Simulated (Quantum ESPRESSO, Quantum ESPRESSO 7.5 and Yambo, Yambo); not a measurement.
# Excitons of PbSe (Clausthalite): kernels and approximations

Wanted: excitons and ε₂ of PbSe (Clausthalite), with cost.

Method: PBE and many-body steps on it, plane waves, in Quantum ESPRESSO 7.5 and Yambo 5.3.0.

This is a report of a sequence of runs, with most program output left out.

### Step 1. Set-up

Symmetry: Fm-3m, No. 225, cubic system. Conventional cell: a = 6.121 Å, b = 6.121 Å, c = 6.121 Å, α = 90.00°, β = 90.00°, γ = 90.00°. Pb has 6 Se at 3.06 Å nearest. Nearest to Se lie 6 Pb at 3.06 Å. Farther neighbours and most contacts between anions are not listed.

The cell and positions come from the Crystallography Open Database and are kept as given unless a step says otherwise. Spin-orbit coupling is left out unless a step names it.

### Step 2. Empty states on the mesh, 4×4×4 mesh, 107 bands

This step: Quantum ESPRESSO 7.5; DFT, PBE, plane waves, norm-conserving pseudopotentials.

The sums over transitions need many empty states on a uniform mesh; this step solves for them.

pw.in

```
&control
  calculation = 'nscf'
  prefix = 'x'
  outdir = 'o'
  pseudo_dir = 'pseudo'
/
&system
  ibrav = 0
  nat = 2
  ntyp = 2
  ecutwfc = 104.0
  nbnd = 107
  force_symmorphic = .true.
/
&electrons
  conv_thr = 1e-9
  electron_maxstep = 80
  diago_full_acc = .true.
  diago_thr_init = 5e-6
/
ATOMIC_SPECIES
  Pb 207.2 Pb.upf
  Se 78.971 Se.upf
CELL_PARAMETERS angstrom
  -0.0000000000 3.0606500000 3.0606500000
  3.0606500000 -0.0000000000 3.0606500000
  3.0606500000 3.0606500000 -0.0000000000
ATOMIC_POSITIONS crystal
  Pb 0.0000000000 0.0000000000 0.0000000000
  Se 0.5000000000 0.5000000000 0.5000000000
K_POINTS automatic
  4 4 4 0 0 0
```

Command:

```sh
$ OMP_NUM_THREADS=1 mpirun -n 4 pw.x -nk 4 -in pw.in > pw.out
```

It took 15 s on 4 MPI ranks of Arm Neoverse V1, shared host; peak memory 0.49 GiB.

Numbers from this step:

| Quantity | Value |
| --- | --- |
| gap | 0.2975 eV |
| k of the valence top | 0, 0, -0.5 |
| k of the conduction bottom | 0, 0, -0.5 |
| least direct gap | 0.2975 eV |
| k points computed | 8 |
| lowest point of the top converged band, above the valence top | 65.0102 eV |

On this mesh the gap is 0.298 eV.

The density comes from a self-consistent run that is not shown.

### Step 3. Conversion and set-up

This step: Yambo 5.3.0; conversion and set-up on PBE, plane waves, norm-conserving pseudopotentials.

The states are converted to the many-body program's format and the q mesh is built.

Command:

```sh
$ (cd o/x.save; p2y > p2y.log; mv SAVE ../..); yambo > setup.log
```

### Step 4. Screening and self-energy, 4×4×4 mesh, 107 bands, screening to 149.7 eV

G0W0 replaces the xc potential by the self-energy, built once from these orbitals. Only a window of levels is corrected, while the sums run over the empty bands that the input names.

This step: G0W0 on PBE, plane waves, norm-conserving pseudopotentials.

gw1.in

```
HF_and_locXC
gw0
dyson
ppa
em1d
rim_cut
RandQpts= 1000000
RandGvec= 1 RL
EXXRLvcs= 104 Ry
VXCRLvcs= 416 Ry
Chimod= "HARTREE"
% BndsRnXp
 1 | 107 |
%
NGsBlkXp= 11 Ry
% LongDrXp
 1 | 1 | 1 |
%
% GbndRnge
 1 | 107 |
%
DysSolver= "n"
ExtendOut
PPAPntXp= 27.21138 eV
% QPkrange
 3 | 3 | 22 | 25 |
 1 | 1 | 22 | 25 |
%
```

Command:

```sh
$ OMP_NUM_THREADS=1 mpirun -n 4 yambo -F gw1.in -J gw1 -C gw1 > gw1.log
```

Numbers from this step:

```
G0W0 gap on the points computed              : 0.3212 eV
starting gap on the mesh                     : 0.2975 eV
k of the valence top                         : 0, 0, -0.5
k of the conduction bottom                   : 0, 0, -0.5
least direct G0W0 gap on the computed points : 0.3212 eV
```

The gap on the mesh goes from 0.30 eV to 0.32 eV, a correction of +0.02 eV.

The gap opens by 0.024 eV; the next steps shift the empty bands rigidly by 0.024 eV.

### Step 5. Empty states on the mesh, 4×4×4 mesh, 36 bands

This step: Quantum ESPRESSO 7.5; DFT, PBE, plane waves, norm-conserving pseudopotentials.

Changes to pw.in since step 2:

```diff
@@ -11,3 +11,3 @@
   ecutwfc = 104.0
-  nbnd = 107
+  nbnd = 36
   force_symmorphic = .true.
```

Command:

```sh
$ OMP_NUM_THREADS=1 mpirun -n 4 pw.x -nk 4 -in pw.in > pw.out
```

The job ended after 3.5 s (4 MPI ranks; peak memory 0.32 GiB).

This step gave:

```
gap                                                           : 0.2975 eV
k of the valence top                                          : 0, 0, -0.5
k of the conduction bottom                                    : 0, 0, -0.5
least direct gap                                              : 0.2975 eV
k points computed                                             : 8
lowest point of the top converged band, above the valence top : 15.02 eV
```

On this mesh the gap is 0.298 eV.

### Step 6. Conversion and set-up

This step: Yambo 5.3.0; conversion and set-up on PBE, plane waves, norm-conserving pseudopotentials.

Command:

```sh
$ (cd o/x.save; p2y > p2y.log; mv SAVE ../..); yambo > setup.log
```

### Step 7. Excitons

Optical absorption needs the electron-hole interaction, solved here in a basis of vertical transitions on the mesh.

This step: Bethe-Salpeter equation on PBE with a scissors shift, plane waves, norm-conserving pseudopotentials.

bse3.in

```
optics
bss
bse
em1s
dipoles
rim_cut
RandQpts= 1000000
RandGvec= 1 RL
Chimod= "HARTREE"
BSKmod= "SEX"
BSEmod= "resonant"
BSSmod= "d"
BSENGexx= 20 Ry
BSENGBlk= 4 Ry
% BSEQptR
 1 | 1 |
%
% BSEBands
 21 | 27 |
%
% BEnRange
 0 | 3 | eV
%
% BDmRange
 0.1 | 0.1 | eV
%
BEnSteps= 61
% BLongDir
 1 | 0 | 0 |
%
% BndsRnXs
 14 | 36 |
%
NGsBlkXs= 4 Ry
% LongDrXs
 1 | 1 | 1 |
%
% KfnQP_E
 0.024 | 1.0 | 1.0 |
%
WRbsWF
FFTGvecs= 47 Ry
```

Command:

```sh
$ OMP_NUM_THREADS=1 mpirun -n 4 yambo -F bse3.in -J bse3 -C bse3 > bse3.log
```

Numbers from this step:

```yaml
transitions_in_the_window: 768
direct_gap_of_the_transition_levels: 0.3215 eV
lowest_state: 0.3211 eV
first_strong_exciton_over_a_fiftieth_of_the_strongest_listed: 0.3247 eV
binding_of_the_lowest_state_below_the_direct_gap: 4.47e-4 eV
coulomb_term_of_one_mesh_cell: 0.03224 eV
```

The binding is 0.014 times the screened Coulomb term of one mesh cell (0.03 eV), so it is not shown settled.

The lowest state lies at 0.321 eV, 0.000 eV under the direct gap.

Lines within 3 meV are set at the lowest of them, and the highest group, which the list may cut short, is left out. Lines of the exciton spectrum (strongest = 100):

```csv
position (eV),lines merged,"strength, relative"
0.321,1,0.0
0.325,3,100
1.696,3,55
1.713,3,0.0
1.724,2,0.0
1.758,3,30
1.780,3,0.0
1.786,2,0.0
```

Field along x; broadening 0.1 eV; transition window only. Limits: finite bands, cutoff and mesh; mesh may overstate the screening; no spin-orbit coupling; exciton not shown settled in the k mesh. Table of ε₂ by photon energy; read off at these points:

```csv
photon energy (eV),BSE,no electron-hole interaction
0.00,13.5,13.0
0.10,25.3,24.5
0.15,37.4,36.5
0.25,96.4,94.2
0.30,141,136
0.40,95.9,88.3
0.50,37.6,34.7
0.55,25.7,23.7
0.65,14.2,13.1
0.75,9.45,8.67
0.80,8.12,7.41
0.90,6.60,5.92
0.95,6.21,5.51
1.05,6.00,5.17
1.15,6.47,5.38
1.20,7.03,5.72
1.30,9.09,7.05
1.40,13.6,9.92
1.45,17.8,12.5
1.55,36.4,23.3
1.60,57.2,35.1
1.70,117,83.8
1.80,79.6,85.7
1.85,51.2,59.4
1.95,24.7,26.4
2.05,18.7,17.8
2.10,20.2,18.2
2.20,21.4,19.8
2.25,16.6,15.6
2.35,11.7,10.5
2.45,12.9,10.5
2.50,15.9,12.1
2.60,32.3,21.4
2.70,50.1,42.0
2.75,39.8,40.6
2.85,32.9,33.4
2.90,40.3,41.2
2.95,45.3,55.0
3.00,38.5,61.3
```

The program warns that the window of bands cuts a degenerate level, which breaks the symmetry of states and spectrum.

### Step 8. Triplet (no exchange term)

bse4.in, as its differences from bse3.in of step 7:

```diff
@@ -12,3 +12,3 @@
 BSSmod= "d"
-BSENGexx= 20 Ry
+BSENGexx= 1 RL
 BSENGBlk= 4 Ry
```

Command:

```sh
$ OMP_NUM_THREADS=1 mpirun -n 4 yambo -F bse4.in -J bse4,bse3_W -C bse4 > bse4.log
```

The lowest triplet lies at 0.294 eV; without spin-orbit coupling triplets are dark, so no spectrum is read.

The program warns that the window of bands cuts a degenerate level, which breaks the symmetry of states and spectrum.

### Step 9. Empty states on the mesh, 6×6×6 mesh, 36 bands

This step: Quantum ESPRESSO 7.5; DFT, PBE, plane waves, norm-conserving pseudopotentials.

Changes to pw.in since step 5:

```diff
@@ -31,2 +31,2 @@
 K_POINTS automatic
-  4 4 4 0 0 0
+  6 6 6 0 0 0
```

Command:

```sh
$ OMP_NUM_THREADS=1 mpirun -n 4 pw.x -nk 4 -in pw.in > pw.out
```

Wall time 5.8 s (4 MPI ranks); peak memory 0.32 GiB; 23 s of CPU time.

This step gave:

```yaml
gap: 0.2975 eV
k_of_the_valence_top: 0, 0, -0.5
k_of_the_conduction_bottom: 0, 0, -0.5
least_direct_gap: 0.2975 eV
k_points_computed: 16
lowest_point_of_the_top_converged_band_above_the_valence_top: 15.02 eV
```

On this mesh the gap is 0.298 eV.

### Step 10. Conversion and set-up

This step: Yambo 5.3.0; conversion and set-up on PBE, plane waves, norm-conserving pseudopotentials.

Command:

```sh
$ (cd o/x.save; p2y > p2y.log; mv SAVE ../..); yambo > setup.log
```

### Step 11. k mesh (6×6×6)

This step: Bethe-Salpeter equation on PBE with a scissors shift, plane waves, norm-conserving pseudopotentials.

bse6.in, as its differences from bse4.in of step 8:

```diff
@@ -12,3 +12,3 @@
 BSSmod= "d"
-BSENGexx= 1 RL
+BSENGexx= 20 Ry
 BSENGBlk= 4 Ry
```

Command:

```sh
$ OMP_NUM_THREADS=1 mpirun -n 4 yambo -F bse6.in -J bse6 -C bse6 > bse6.log
```

Numbers from this step:

| Item | Value |
| --- | --- |
| transitions in the window | 2592 |
| direct gap of the transition levels | 0.3215 eV |
| lowest state | 0.2935 eV |
| first strong exciton (over a fiftieth of the strongest listed) | 0.2945 eV |
| binding of the lowest state below the direct gap | 0.02806 eV |
| Coulomb term of one mesh cell | 0.04919 eV |

The binding is 0.57 times the screened Coulomb term of one mesh cell (0.05 eV), so it is not shown settled.

The lowest state lies at 0.293 eV, 0.028 eV under the direct gap.

The program warns that the window of bands cuts a degenerate level, which breaks the symmetry of states and spectrum.

### Step 12. Triplet (no exchange term)

bse7.in, as its differences from bse6.in of step 11:

```diff
@@ -12,3 +12,3 @@
 BSSmod= "d"
-BSENGexx= 20 Ry
+BSENGexx= 1 RL
 BSENGBlk= 4 Ry
```

Command:

```sh
$ OMP_NUM_THREADS=1 mpirun -n 4 yambo -F bse7.in -J bse7,bse6_W -C bse7 > bse7.log
```

The lowest triplet lies at 0.285 eV; without spin-orbit coupling triplets are dark, so no spectrum is read.

The program warns that the window of bands cuts a degenerate level, which breaks the symmetry of states and spectrum.

### Step 13. Empty states on the mesh, 8×8×8 mesh, 36 bands

This step: Quantum ESPRESSO 7.5; DFT, PBE, plane waves, norm-conserving pseudopotentials.

Changes to pw.in since step 9:

```diff
@@ -31,2 +31,2 @@
 K_POINTS automatic
-  6 6 6 0 0 0
+  8 8 8 0 0 0
```

Command:

```sh
$ OMP_NUM_THREADS=1 mpirun -n 4 pw.x -nk 4 -in pw.in > pw.out
```

Run time: 11 s. Hardware: 4 MPI ranks; peak memory 0.32 GiB; 45 s of CPU time.

This step gave:

```
gap                                                           : 0.2975 eV
k of the valence top                                          : 0, 0, -0.5
k of the conduction bottom                                    : 0, 0, -0.5
least direct gap                                              : 0.2975 eV
k points computed                                             : 29
lowest point of the top converged band, above the valence top : 15.01 eV
```

On this mesh the gap is 0.298 eV.

### Step 14. Conversion and set-up

This step: Yambo 5.3.0; conversion and set-up on PBE, plane waves, norm-conserving pseudopotentials.

Command:

```sh
$ (cd o/x.save; p2y > p2y.log; mv SAVE ../..); yambo > setup.log
```

### Step 15. k mesh (8×8×8)

This step: Bethe-Salpeter equation on PBE with a scissors shift, plane waves, norm-conserving pseudopotentials.

bse9.in, as its differences from bse7.in of step 12:

```diff
@@ -12,3 +12,3 @@
 BSSmod= "d"
-BSENGexx= 1 RL
+BSENGexx= 20 Ry
 BSENGBlk= 4 Ry
@@ -18,3 +18,3 @@
 % BSEBands
- 21 | 27 |
+ 21 | 25 |
 %
```

Command:

```sh
$ OMP_NUM_THREADS=1 mpirun -n 4 yambo -F bse9.in -J bse9 -C bse9 > bse9.log
```

This step gave:

```yaml
transitions_in_the_window: 3072
direct_gap_of_the_transition_levels: 0.3215 eV
lowest_state: 0.2858 eV
first_strong_exciton_over_a_fiftieth_of_the_strongest_listed: 0.2862 eV
binding_of_the_lowest_state_below_the_direct_gap: 0.03576 eV
coulomb_term_of_one_mesh_cell: 0.05086 eV
```

The binding is 0.70 times the screened Coulomb term of one mesh cell (0.05 eV), so it is not shown settled.

The lowest state lies at 0.286 eV, 0.036 eV under the direct gap.

The window of bands is narrower than in the first exciton run, so this row is not like for like with it.

The program warns that the window of bands cuts a degenerate level, which breaks the symmetry of states and spectrum.

### Step 16. Triplet (no exchange term)

bse10.in, as its differences from bse9.in of step 15:

```diff
@@ -12,3 +12,3 @@
 BSSmod= "d"
-BSENGexx= 20 Ry
+BSENGexx= 1 RL
 BSENGBlk= 4 Ry
```

Command:

```sh
$ OMP_NUM_THREADS=1 mpirun -n 4 yambo -F bse10.in -J bse10,bse9_W -C bse10 > bse10.log
```

The lowest triplet lies at 0.282 eV; without spin-orbit coupling triplets are dark, so no spectrum is read.

The program warns that the window of bands cuts a degenerate level, which breaks the symmetry of states and spectrum.

### Step 17. Empty states on the mesh, 10×10×10 mesh, 36 bands

This step: Quantum ESPRESSO 7.5; DFT, PBE, plane waves, norm-conserving pseudopotentials.

Changes to pw.in since step 13:

```diff
@@ -31,2 +31,2 @@
 K_POINTS automatic
-  8 8 8 0 0 0
+  10 10 10 0 0 0
```

Command:

```sh
$ OMP_NUM_THREADS=1 mpirun -n 4 pw.x -nk 4 -in pw.in > pw.out
```

The job ended after 17 s (4 MPI ranks; peak memory 0.32 GiB).

This step gave:

```yaml
gap: 0.2975 eV
k_of_the_valence_top: 0, 0, -0.5
k_of_the_conduction_bottom: 0, 0, -0.5
least_direct_gap: 0.2975 eV
k_points_computed: 47
lowest_point_of_the_top_converged_band_above_the_valence_top: 15.02 eV
```

On this mesh the gap is 0.298 eV.

### Step 18. Conversion and set-up

This step: Yambo 5.3.0; conversion and set-up on PBE, plane waves, norm-conserving pseudopotentials.

Command:

```sh
$ (cd o/x.save; p2y > p2y.log; mv SAVE ../..); yambo > setup.log
```

[end of part 1 of 2]

[Paths, hosts, dates, memory and timing lines, banners, echoed tables and standing remarks are left out of the program output.]

[Logs are printed without paths, hosts, clocks, repeated set-up lines and the standing remarks that a program may print on its own settings, such as how far it seeks lower states.]

[Runs of the session that timed out or met a known fault of the program may be left out.]

[Hosts, paths, dates, database ids (printed as entryN), source tags and the programs' standing remarks are cut or masked in the printed files.]
